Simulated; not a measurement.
Computed results, one entry a study.

```
Y (P6_3/mmc): converging λ and the resistivity
1.0
     3.65829    0.00000    0.00000
    -1.82914    3.16817    0.00000
     0.00000    0.00000    5.66837
Y
2
Direct
  0.33333 0.66667 0.25000
  0.66667 0.33333 0.75000
# method: DFT PBE, scalar-relativistic, plane waves, PAW; PAW set soft_1
# program: unnamed code
# settings of one run: cutoff 420 eV, 24×24×14 k-mesh, Methfessel-Paxton occupations, smearing width 0.2 eV, 24×24×12 scattering mesh, 3×3×2 q-mesh, PAW set soft 1
# cost: 17 runs, 12 min in all on 1 × NVIDIA GB200 with 16 threads of Arm Neoverse V2, shared host (the runs of this entry)
# notes: The resistivity is not converged: the component that moves most changes by 11 % between the two finest meshes at 300 K. At 800 K the mean free path from ρℓ/ρ falls to about 0.69 nm in the direction where it is shortest, a few atomic spacings, where real metals begin to saturate below the Boltzmann values. In the run quoted no mode is imaginary at the wavevectors of the 3×3×2 mesh; another run of the session found or stopped at an imaginary mode. Only scattering by harmonic phonons counts; impurities, grain boundaries and thermal expansion are left out.
# run: PBE, q 3×3×2, k 24×24×14, scattering 24×24×12 (k mesh 24×24×14)
# coupling constant λ: 0.583
# log mean phonon energy ħω_log: 11.3 meV
# states at the Fermi level: 1.89 states/eV/spin/cell
# resistivity at 300 K: 70.0, 70.0, 30.9 μΩ cm (xx, yy, zz)
# Drude plasma energy: 3.28, 3.28, 5 eV (xx, yy, zz)
# resistivity times mean free path: 15.3, 15.3, 6.35 × 10⁻¹⁶ Ω m² (xx, yy, zz)
# Hall coefficient at 300 K: -0.86, -0.86, -30 (field along x, y, z) × 10⁻¹¹ m³/C
# change between its two finest scattering meshes: λ 2 %, resistivity at 300 K 11 %
# time of that run: 62 s
```

```
Which settings matter for the resistivity of CoSi2 (Fm-3m)
1.0
     0.00000    2.68012    2.68012
     2.68012    0.00000    2.68012
     2.68012    2.68012    0.00000
Co Si
1 2
Direct
  0.00000 0.00000 0.00000
  0.25000 0.25000 0.25000
  0.75000 0.75000 0.75000
# method: DFT PBE, scalar-relativistic, plane waves, PAW; PAW set soft_1
# program: unnamed code
# settings of one run: cutoff 420 eV, 12×12×12 k-mesh, Methfessel-Paxton occupations, smearing width 0.2 eV, 16×16×16 scattering mesh, 3×3×3 q-mesh, PAW set soft 1
# notes: This run has no spin polarisation, although Co can carry a moment. The resistivity is not converged: the component that moves most changes by 12 % between the two finest meshes at 300 K. In the run quoted no mode is imaginary at the wavevectors of the 3×3×3 mesh; another run of the session found or stopped at an imaginary mode. Only scattering by harmonic phonons counts; impurities, grain boundaries and thermal expansion are left out.
# run: PBE, q 3×3×3, k 12×12×12, scattering 16×16×16 (k mesh 12×12×12)
# coupling constant λ: 0.399
# log mean phonon energy ħω_log: 25.4 meV
# states at the Fermi level: 0.522 states/eV/spin/cell
# resistivity at 300 K: 10.3 μΩ cm
# Drude plasma energy: 6.27 eV
# resistivity times mean free path: 9.50 × 10⁻¹⁶ Ω m²
# Hall coefficient at 300 K: 21 × 10⁻¹¹ m³/C
# change between its two finest scattering meshes: λ 6 %, resistivity at 300 K 12 %
# time of that run: 22 s
```

Wall times in the study that this comes from, which may hold more runs than are used here (PBE, CoSi2, 3 atoms), all on 1 × NVIDIA GB200 with 16 threads of Arm Neoverse V2, shared host:

| run | k-mesh | cutoff | q-mesh | dense mesh | runs | wall time |
| --- | --- | --- | --- | --- | --- | --- |
| SCF | 6×6×6 | 420 eV | – | – | 1 | 1.3 s |
| cell relaxation | 10×10×10 | 420 eV | – | – | 1 | 2.6 s |
| DFPT phonons and electron-phonon coupling | 12×12×12 | 420 eV | 3×3×3 | 16×16×16 | 1 | 22 s |
| DFPT phonons and electron-phonon coupling | 6×6×6 | 420 eV | 3×3×3 | 16×16×16 | 1 | 21 s |
| DFPT phonons and electron-phonon coupling | 9×9×9 | 420 eV | 3×3×3 | 20×20×20 | 1 | 29 s |
| DFPT phonons and electron-phonon coupling (altered settings) | 6×6×6 | 420 eV | 1×1×1 | 8×8×8 | 1 | 6.3 s |
| DFPT phonons and electron-phonon coupling (altered settings) | 6×6×6 | 420 eV | 2×2×2 | 8×8×8 | 1 | 7.5 s |
| DFPT phonons and electron-phonon coupling | 9×9×9 | 420 eV | 3×3×3 | 8×8×8 | 1 | 13 s |
| DFPT phonons and electron-phonon coupling | 8×8×8 | 420 eV | 4×4×4 | 16×16×16 | 1 | 31 s |
| DFPT phonons and electron-phonon coupling | 9×9×9 | 420 eV | 3×3×3 | 16×16×16 | 2 | 15 to 28 s each |
| DFPT phonons and electron-phonon coupling (altered settings) | 9×9×9 | 420 eV | 3×3×3 | 16×16×16 | 1 | 19 s |
| DFPT phonons and electron-phonon coupling | 9×9×9 | 600 eV | 3×3×3 | 16×16×16 | 1 | 22 s |

[Logs are printed without paths, hosts, clocks, repeated set-up lines and the standing remarks that a program may print on its own settings, such as how far it seeks lower states.]

[Hosts, paths, dates, database ids (printed as entryN), source tags and the programs' standing remarks are cut or masked in the printed files.]
